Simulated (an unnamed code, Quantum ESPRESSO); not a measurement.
**Polarisability and absorbance of two-dimensional ZnBr2 (model structure)**

Wanted: the polarisability per area and the absorbance of a ZnBr2 (model structure) sheet. The cell was made here by substitution or stacking, whether or not such a phase is known. The cell is first relaxed with the unnamed code.

Calculated with Quantum ESPRESSO 7.5; DFT, PBE, plane waves with norm-conserving potentials (PseudoDojo), scalar-relativistic, independent-particle optical response without local fields and without the non-local commutator.

## (1) Set-up

The cell holds 3 atoms: 2 Br and 1 Zn. Its edges and angles: a = 4.068 Å, b = 4.068 Å, c = 29.665 Å, α = 90.0°, β = 90.0°, γ = 90.0°. All Cl replaced by Br in a single layer of ZnCl2. Vacuum lies along c. The height across the vacuum is the one that the program set for its solve, not the one typed.

## (2) Relaxation

Spectra hang on bond lengths, so the cell is first brought to its minimum.

This step: DFT, PBE, plane-wave PAW, default files, scalar-relativistic, relaxation (unnamed code).

File input.yaml:

```yaml
crystal:
  lattice:
    - [4.06773006, 0.0, 0.0]
    - [0.0, 4.06773006, 0.0]
    - [0.0, 0.0, 18.6675]
  atoms:
    - { symbol: Br, position: [0.5, 0.0, 0.57854864] }
    - { symbol: Br, position: [0.0, 0.5, 0.42145136] }
    - { symbol: Zn, position: [0.0, 0.0, 0.5] }
  periodic: [true, true, false]
kpoints:
  mp_grid: { grid: [6, 6, 1] }
scf:
  occupations: { method: fermi_dirac, width: 0.05 }
hamiltonian:
  xc: pbe
output:
  forces: true
  stress: true
relax:
  f_tol: 0.02
  max_steps: 50
  cell: {}
```

Run with:

```bash
dft run input.yaml --threads 4 --pin off --max-ram 8192MiB --backend cpu --events-out ev --progress --plain --runs-dir out
```

Numbers of over 12 decimals in the logs are rounded to 6 here.

The program printed:

```text
Warning: crystal.periodic: the lattice vector that does not repeat stood 0.000° off the slab's normal, 18.668 Å along it as the deck builds it. The run solves the slab on a vector along the normal, 29.665 Å long, with every atom where it was (on the deck's vector they left 15.73 Å outside them, and the widest stretch free of ions among them is 1.47 Å). A fractional position that the run reports is one of the run's ce [...]
crystal.periodic: the lattice vector that does not repeat stood 0.000° off the slab's normal, 18.668 Å along it as the deck builds it. The run solves the slab on a vector along the normal, 29.665 Å long, with every atom where it was (on the deck's vector they left 15.73 Å outside them, and the widest stretch free of ions among them is 1.47 Å). A fractional position that the run reports is one of the run's cell, which [...]
Engine: dft, aarch64-unknown-linux-gnu
Pseudopotentials: kind: paw
Pseudopotential: Br, paw, valence charge 7, recommended cutoff 420 eV (normal), Br.paw
Pseudopotential: Zn, paw, valence charge 12, recommended cutoff 420 eV (normal), Zn.paw
Functional definition: PBE
  parameter kappa = 0.804
  parameter beta = 0.066725
  exchange = pbe_x(kappa = kappa, mu = beta*pi^2/3)
  correlation = pbe_c(beta = beta)
Crystal: 3 atoms, lattice volume = 490.854 Å³
Basis set: ecut = 420 eV, 9635 PW (Γ), exchange–correlation on 60×60×400 points (8 copies of the dense FFT grid, shifted against one another)
Bands: 17, of which v1, the nominal top of the filled ones, is band 13 counted from 1 (12 counted from 0)
Symmetry: 8 space group operations
Space group: P-4m2 (ITA 115), of the structure as read, at distance tolerance 7.9e-5 Å
k-points: 10 of 36
Non-local potential: Br, projectors of the file, l = 0: 2, l = 1: 2, l = 2: 2
Non-local potential: Zn, projectors of the file, l = 0: 2, l = 1: 2, l = 2: 3, l = 3: 1
PAW form: soft (Blöchl's): semilocal exchange-correlation on the pseudo side does not see the compensation charge
PAW one-centre angular grid: Br, 110 points (default); XC on 64 Gauss nodes
PAW one-centre angular grid: Zn, 590 points (default); XC on 64 Gauss nodes
Initial density: superposition of atomic densities (neutral atoms: chi_scale 0, normalization atom), corrected by the library's trained network
Initial wavefunctions: pseudopotential atomic-orbital guess
Functional: x = pbe(κ = 0.804, μ = 0.219515), c = pbe(β = 0.066725)
SCF iter   1: F=—  HF=-8888.042886 eV  |F-HF|=—  |Δ(HF+E_count)|=         —  Δρ=2.59e-4  dr2=6.29e-4  ethr=1.77e-3  ⟨swp⟩=12.5  Hψ=1448  notcnv=0
preconditioner: auto → Resta (q_TF=auto, 1.672 Å⁻¹)  ε∞=1.6  [insulator: Δε(μ)=3.140 eV  Ē_g=11.111 eV  σ=0.050 eV  W_gap=1.00  n_scr=42 (ndim 8)  ℏωp=8.5 eV  f_vac=0.779  D(μ)=0.00/eV (n_scr^D=0)  ε∞_Penn≈1.6  vacuum switching on, ρ_ref=9.0e-3 e/Å³]
SCF iter   2: F=—  HF=-8888.044486 eV  |F-HF|=—  |Δ(HF+E_count)|=   1.60e-3  Δρ=1.93e-4  dr2=4.68e-4  ethr=2.42e-6  ⟨swp⟩=4.2  Hψ=590  notcnv=0
SCF iter   3: F=—  HF=-8888.044513 eV  |F-HF|=—  |Δ(HF+E_count)|=   2.65e-5  Δρ=1.04e-4  dr2=6.53e-5  ethr=1.80e-6  ⟨swp⟩=2.0  Hψ=234  notcnv=0
SCF iter   4: F=—  HF=-8888.044712 eV  |F-HF|=—  |Δ(HF+E_count)|=   1.99e-4  Δρ=4.38e-5  dr2=1.34e-5  ethr=2.51e-7  ⟨swp⟩=2.2  Hψ=336  notcnv=0
SCF iter   5: F=—  HF=-8888.044711 eV  |F-HF|=—  |Δ(HF+E_count)|=   1.37e-6  Δρ=2.47e-5  dr2=5.44e-6  ethr=5.16e-8  ⟨swp⟩=2.9  Hψ=304  notcnv=0
SCF iter   6: F=—  HF=-8888.044710 eV  |F-HF|=—  |Δ(HF+E_count)|=   8.68e-7  Δρ=6.18e-6  dr2=3.30e-7  ethr=2.09e-8  ⟨swp⟩=2.2  Hψ=286  notcnv=0
SCF iter   7: F=-8888.044710 eV  HF=-8888.044710 eV  |F-HF|=6.06e-8  |Δ(HF+E_count)|=   6.59e-8  Δρ=2.34e-6  dr2=7.76e-8  ethr=3.85e-10  ⟨swp⟩=6.0  Hψ=825  notcnv=0
SCF 1 converged in 7 iterations: F = -8888.044710 eV  dr2 = 7.76e-8
  greatest PAW one-centre occupation: 0.986 electrons in one spin orbital (limit 2), on the Zn atom at site 2 (counted from 0), in its partial waves of l = 2
relax step   1: F+E_penalty+E_count = -8888.04470956 eV  Δ(F+E_penalty+E_count) = +0.000e0 eV  max|allowed force component| = 2.797e-1 eV/Å  Δτ_max = 0.0000 Å  P = -1.305 N/m  Ω = 490.854 Å³  fix = [c, alpha, beta]  reactions: c +0.000 N/m  (7 SCF iters, dr2 threshold 1.00e-7 eV, accepted)
Crystal: 3 atoms, lattice volume = 480.826 Å³
Basis set: ecut = 420 eV, 9427 PW (Γ), exchange–correlation on 60×60×400 points (8 copies of the dense FFT grid, shifted against one another)
Initial density: handed on by an earlier stage of this run
Initial wavefunctions: those handed on with the density
iter 1 solved again at ethr=7.69e-6 eV; its pass at ethr=3.10e-3 eV (dr2=2.00e-3 eV) is discarded
SCF iter   1: F=—  HF=-8888.076305 eV  |F-HF|=—  |Δ(HF+E_count)|=         —  Δρ=5.80e-4  dr2=1.94e-3  ethr=7.69e-6  ⟨swp⟩=3.2  Hψ=1441  notcnv=0
preconditioner: auto → Resta (q_TF=auto, 1.678 Å⁻¹)  ε∞=1.6  [insulator: Δε(μ)=3.292 eV  Ē_g=11.247 eV  σ=0.050 eV  W_gap=1.00  n_scr=34 (ndim 8)  ℏωp=8.6 eV  f_vac=0.780  D(μ)=0.00/eV (n_scr^D=0)  ε∞_Penn≈1.6  vacuum switching on, ρ_ref=9.2e-3 e/Å³]
SCF iter   2: F=—  HF=-8888.075867 eV  |F-HF|=—  |Δ(HF+E_count)|=   4.39e-4  Δρ=2.70e-4  dr2=1.93e-4  ethr=7.46e-6  ⟨swp⟩=2.0  Hψ=223  notcnv=0
SCF iter   3: F=—  HF=-8888.075882 eV  |F-HF|=—  |Δ(HF+E_count)|=   1.55e-5  Δρ=8.47e-5  dr2=2.55e-5  ethr=7.41e-7  ⟨swp⟩=2.7  Hψ=318  notcnv=0
SCF iter   4: F=—  HF=-8888.075889 eV  |F-HF|=—  |Δ(HF+E_count)|=   6.45e-6  Δρ=5.21e-5  dr2=8.18e-6  ethr=9.82e-8  ⟨swp⟩=2.0  Hψ=282  notcnv=0
SCF iter   5: F=-8888.075886 eV  HF=-8888.075886 eV  |F-HF|=1.30e-7  |Δ(HF+E_count)|=   2.84e-6  Δρ=9.09e-6  dr2=2.95e-7  ethr=1.15e-9  ⟨swp⟩=5.3  Hψ=1032  notcnv=0
SCF 2 converged in 5 iterations: F = -8888.075886 eV  dr2 = 2.95e-7
relax step   2: F+E_penalty+E_count = -8888.07588591 eV  Δ(F+E_penalty+E_count) = -3.118e-2 eV  max|allowed force component| = 1.258e-2 eV/Å  Δτ_max = 0.0376 Å  P = -0.611 N/m  Ω = 480.826 Å³  energy of the carried Pulay correction = +3.989e-4 eV  fix = [c, alpha, beta]  reactions: c -0.000 N/m  (5 SCF iters, dr2 threshold 3.00e-7 eV, accepted)
Crystal: 3 atoms, lattice volume = 468.063 Å³
Basis set: ecut = 420 eV, 9171 PW (Γ), exchange–correlation on 60×60×400 points (8 copies of the dense FFT grid, shifted against one another)
iter 1 solved again at ethr=1.74e-6 eV; its pass at ethr=3.10e-3 eV (dr2=4.54e-4 eV) is discarded
SCF iter   1: F=—  HF=-8888.088700 eV  |F-HF|=—  |Δ(HF+E_count)|=         —  Δρ=3.32e-4  dr2=5.31e-4  ethr=1.74e-6  ⟨swp⟩=4.3  Hψ=1564  notcnv=0
preconditioner: auto → Resta (q_TF=auto, 1.685 Å⁻¹)  ε∞=1.6  [insulator: Δε(μ)=3.377 eV  Ē_g=11.298 eV  σ=0.050 eV  W_gap=1.00  n_scr=34 (ndim 8)  ℏωp=8.8 eV  f_vac=0.778  D(μ)=0.00/eV (n_scr^D=0)  ε∞_Penn≈1.6  vacuum switching on, ρ_ref=9.3e-3 e/Å³]
SCF iter   2: F=—  HF=-8888.088639 eV  |F-HF|=—  |Δ(HF+E_count)|=   6.04e-5  Δρ=1.67e-4  dr2=1.23e-4  ethr=1.74e-6  ⟨swp⟩=1.6  Hψ=248  notcnv=0
SCF iter   3: F=—  HF=-8888.088669 eV  |F-HF|=—  |Δ(HF+E_count)|=   2.93e-5  Δρ=3.60e-5  dr2=1.01e-5  ethr=4.71e-7  ⟨swp⟩=2.5  Hψ=312  notcnv=0
SCF iter   4: F=—  HF=-8888.088668 eV  |F-HF|=—  |Δ(HF+E_count)|=   9.97e-7  Δρ=1.67e-5  dr2=9.89e-7  ethr=3.89e-8  ⟨swp⟩=2.7  Hψ=353  notcnv=0
SCF iter   5: F=-8888.088667 eV  HF=-8888.088668 eV  |F-HF|=1.56e-7  |Δ(HF+E_count)|=   6.73e-8  Δρ=8.07e-6  dr2=1.72e-7  ethr=1.15e-9  ⟨swp⟩=6.5  Hψ=835  notcnv=0
SCF 3 converged in 5 iterations: F = -8888.088667 eV  dr2 = 1.72e-7
relax step   3: F+E_penalty+E_count = -8888.08866749 eV  Δ(F+E_penalty+E_count) = -1.278e-2 eV  max|allowed force component| = 8.098e-2 eV/Å  Δτ_max = 0.0124 Å  P = -0.208 N/m  Ω = 468.063 Å³  energy of the carried Pulay correction = +9.188e-4 eV  fix = [c, alpha, beta]  reactions: c -0.000 N/m  (5 SCF iters, dr2 threshold 3.00e-7 eV, accepted)
[...]
relax step   4: F+E_penalty+E_count = -8888.09565294 eV  Δ(F+E_penalty+E_count) = -6.985e-3 eV  max|allowed force component| = 2.743e-2 eV/Å  Δτ_max = 0.0364 Å  P = +0.059 N/m  Ω = 453.655 Å³  energy of the carried Pulay correction = +1.523e-3 eV  fix = [c, alpha, beta]  reactions: c +0.000 N/m  (6 SCF iters, dr2 threshold 3.00e-7 eV, accepted)
[...]
relax step   5: F+E_penalty+E_count = -8888.09576475 eV  Δ(F+E_penalty+E_count) = -1.118e-4 eV  max|allowed force component| = 2.877e-4 eV/Å  Δτ_max = 0.0039 Å  P = -0.001 N/m  Ω = 454.004 Å³  energy of the carried Pulay correction = +1.508e-3 eV  fix = [c, alpha, beta]  reactions: c -0.000 N/m  (5 SCF iters, dr2 threshold 4.70e-8 eV, accepted)
Basis set: ecut = 420 eV, 8963 PW (Γ), exchange–correlation on 54×54×400 points (8 copies of the dense FFT grid, shifted against one another)
Initial wavefunctions: pseudopotential atomic-orbital guess (no wavefunctions were taken with the density)
iter 1 solved again at ethr=1.55e-6 eV; its pass at ethr=3.10e-3 eV (dr2=4.04e-4 eV) is discarded
SCF iter   1: F=—  HF=-8888.094170 eV  |F-HF|=—  |Δ(HF+E_count)|=         —  Δρ=4.02e-5  dr2=2.02e-6  ethr=1.55e-6  ⟨swp⟩=4.3  Hψ=2083  notcnv=0
eigensolver tolerance schedule: the retry pair's looser diagonalisation over-reported the residual by 198.51 of it (diagonalisation noise at 0.11 of the residual, at the tolerance the schedule requests for it); recorded, not acted on — ethr = c·dr2/N_el stays at c = 1.0e-1
preconditioner: auto → Resta (q_TF=auto, 1.694 Å⁻¹)  ε∞=1.6  [insulator: Δε(μ)=3.386 eV  Ē_g=11.299 eV  σ=0.050 eV  W_gap=1.00  n_scr=34 (ndim 8)  ℏωp=8.9 eV  f_vac=0.775  D(μ)=0.00/eV (n_scr^D=0)  ε∞_Penn≈1.6  vacuum switching on, ρ_ref=9.3e-3 e/Å³]
SCF iter   2: F=—  HF=-8888.094220 eV  |F-HF|=—  |Δ(HF+E_count)|=   5.05e-5  Δρ=5.06e-5  dr2=5.46e-6  ethr=7.78e-9  ⟨swp⟩=3.5  Hψ=418  notcnv=0
SCF iter   3: F=—  HF=-8888.094221 eV  |F-HF|=—  |Δ(HF+E_count)|=   3.83e-7  Δρ=8.22e-6  dr2=2.37e-7  ethr=7.78e-9  ⟨swp⟩=2.1  Hψ=274  notcnv=0
SCF iter   4: F=—  HF=-8888.094220 eV  |F-HF|=—  |Δ(HF+E_count)|=   2.78e-7  Δρ=1.58e-6  dr2=1.81e-8  ethr=9.10e-10  ⟨swp⟩=2.4  Hψ=294  notcnv=0
SCF iter   5: F=—  HF=-8888.094220 eV  |F-HF|=—  |Δ(HF+E_count)|=   1.60e-9  Δρ=6.43e-7  dr2=6.18e-10  ethr=6.97e-11  ⟨swp⟩=3.3  Hψ=346  notcnv=0
SCF iter   6: F=—  HF=-8888.094220 eV  |F-HF|=—  |Δ(HF+E_count)|=   1.63e-9  Δρ=1.62e-7  dr2=4.52e-11  ethr=2.38e-12  ⟨swp⟩=2.3  Hψ=298  notcnv=0
SCF iter   7: F=-8888.094220 eV  HF=-8888.094220 eV  |F-HF|=3.27e-11  |Δ(HF+E_count)|=  1.31e-10  Δρ=2.90e-8  dr2=1.28e-12  ethr=1.00e-12  ⟨swp⟩=8.0  Hψ=1076  notcnv=0
SCF 6 converged in 7 iterations: F = -8888.094220 eV  dr2 = 1.28e-12
relax step   6: F+E_penalty+E_count = -8888.09422023 eV  Δ(F+E_penalty+E_count) = +1.545e-3 eV  max|allowed force component| = 2.937e-4 eV/Å  Δτ_max = 0.0000 Å  P = -0.001 N/m  Ω = 454.004 Å³  fix = [c, alpha, beta]  reactions: c -0.000 N/m  stress off target by 5.17e-4 N/m on what of the cell is left free  SCF on the basis re-selected at this cell (its energy is not comparable with the rows above)  (7 SCF iters)
basis re-selected at this cell: Δ(F+E_penalty+E_count) = +1.545e-3 eV, ΔP = +0.000 N/m vs the last step (what re-selecting the basis moved, of the pressure what is left beyond the Pulay correction that the steps carried, after the strain that the cell walked since its last selection, with what the two solves' SCF thresholds leave and, on support functions, any second-order correction that the steps lacked; it is no measure of the basis error at this ecutwfc). The dense FFT grid was sized anew with the basis: this SCF ran on 27×27×200 points, the steps before it on 30×30×200, so part of this shift can come from that change (see relax.cell in the input reference). [rest of the remark cut]
SCF converged after 7 iterations
Free energy (F): -8888.094220 eV
Harris-Foulkes:  -8888.094220 eV  (|F-HF|=3.27e-11)
Internal energy: -8888.094220 eV  (E = F + TS)
E sigma→0 (E₀):  -8888.094220 eV
Fermi energy:    -5.236292 eV
--- Per-component energies (eV) ---
  E_band       = -307.994183
  E_kinetic    = 395.711429
  E_local      = -26720.919253  (includes V_loc(G=0)·N_el)
  E_nonlocal   = 757.415481
  E_hartree    = 12970.524774
  E_xc         = -664.008794
  E_vxc        = -256.235254  (∫ρ·V_xc dr)
  E_paw        = -6324.097678  (= ΣΔE_a)
  E_vpaw       = -425.015823  (= ΣTr[D̂ρ^β])
  E_aug_tail   = -0.000347  (compensation charges beyond the density's cutoff)
  E_ewald      = 10697.280170
  E_smearing   = -0.000000  (= −TS)
  E_closure    = 0.000000  (closes the sum)
  Σ components = -8888.094220   (vs F -8888.094220, Δ=0.00e0)
--- Forces (eV/Å), atoms counted from 1 ---
  atom   1  Br     0.00000000     0.00000000     0.00029366
  atom   2  Br     0.00000000     0.00000000    -0.00029366
  atom   3  Zn     0.00000000     0.00000000     0.00000000
  max |Σ_I F_I| component: 1.01e-27 eV/Å
--- 2D stress c σ (N/m, compression-positive) ---
       -0.000517       0.000000      -0.000000
        0.000000      -0.000517       0.000000
       -0.000000       0.000000      -0.000000
  P = ½ c Tr σ = -0.0005 N/m
--- Relaxed structure (5 steps of the walk, 5 accepted, 1 SCFs on fresh bases) ---
  F+E_penalty+E_count = -8888.09422023 eV   max|allowed force component| = 2.937e-4 eV/Å   (the final SCF, on the basis selected at the relaxed cell)
  cell:  # Å, volume = 454.0044 Å³
    - [3.912066, 0, 0]
    - [0, 3.912066, 0.0]
    - [0, 0.0, 29.665227]
  atoms:
    - { symbol: Br, position: [0.500000, 0, 0.364574] }
    - { symbol: Br, position: [0, 0.500000, 0.264698] }
    - { symbol: Zn, position: [0, 0, 0.314636] }
```

Run time: 10 s. Hardware: 4 threads of Arm Neoverse V2, shared host; peak memory 0.64 GiB; 38 s of CPU time.

With the open boundary the program solves in a cell lengthened to 29.7 Å along the normal; volumes below are of that cell.

Relaxation path:

```
step  energy less that of the first step (eV)  largest force component (eV/Å)  volume (Å³)
   1                                   0.0000                          0.2797       490.85
   2                                  -0.0312                          0.0126       480.83
   3                                  -0.0440                          0.0810       468.06
   4                                  -0.0509                          0.0274       453.66
   5                                  -0.0511                          0.0003       454.00
  6*                                  -0.0495                          0.0003       454.00
```

Relaxation steps marked * repeat the geometry before them on a plane-wave basis chosen anew for their cell, so energy and pressure can jump there.

Forces are held to the 8 operations that the run works with; a distortion that breaks them can't arise in this run.

```
cell as run  before  after  change
      a (Å)   4.068  3.912  -3.8 %
      b (Å)   4.068  3.912  -3.8 %
```

The atoms that moved most (Å, along periodic axes as changes of fractional coordinates times the final cell, across vacuum about the mean position):

```
atom     dx     dy      dz  length
 Br1  0.000  0.000   0.015   0.015
 Br2  0.000  0.000  -0.015   0.015
```

Final coordinates:

```
Br Zn
1.0
     3.91207    0.00000    0.00000
     0.00000    3.91207    0.00000
     0.00000    0.00000   29.66523
Br Zn
2 1
Direct
  0.50000 0.00000 0.36457
  0.00000 0.50000 0.26470
  0.00000 0.00000 0.31464
```

The relaxation ends with a largest force component of 2.9e-4 eV/Å.

[end of part 1 of 4]

[Machine, clock, banner and «Message from routine» lines are left out of the logs.]

[Logs are printed without paths, hosts, clocks, repeated set-up lines and the standing remarks that a program may print on its own settings, such as how far it seeks lower states.]

[Hosts, paths, dates, database ids (printed as entryN), source tags and the programs' standing remarks are cut or masked in the printed files.]
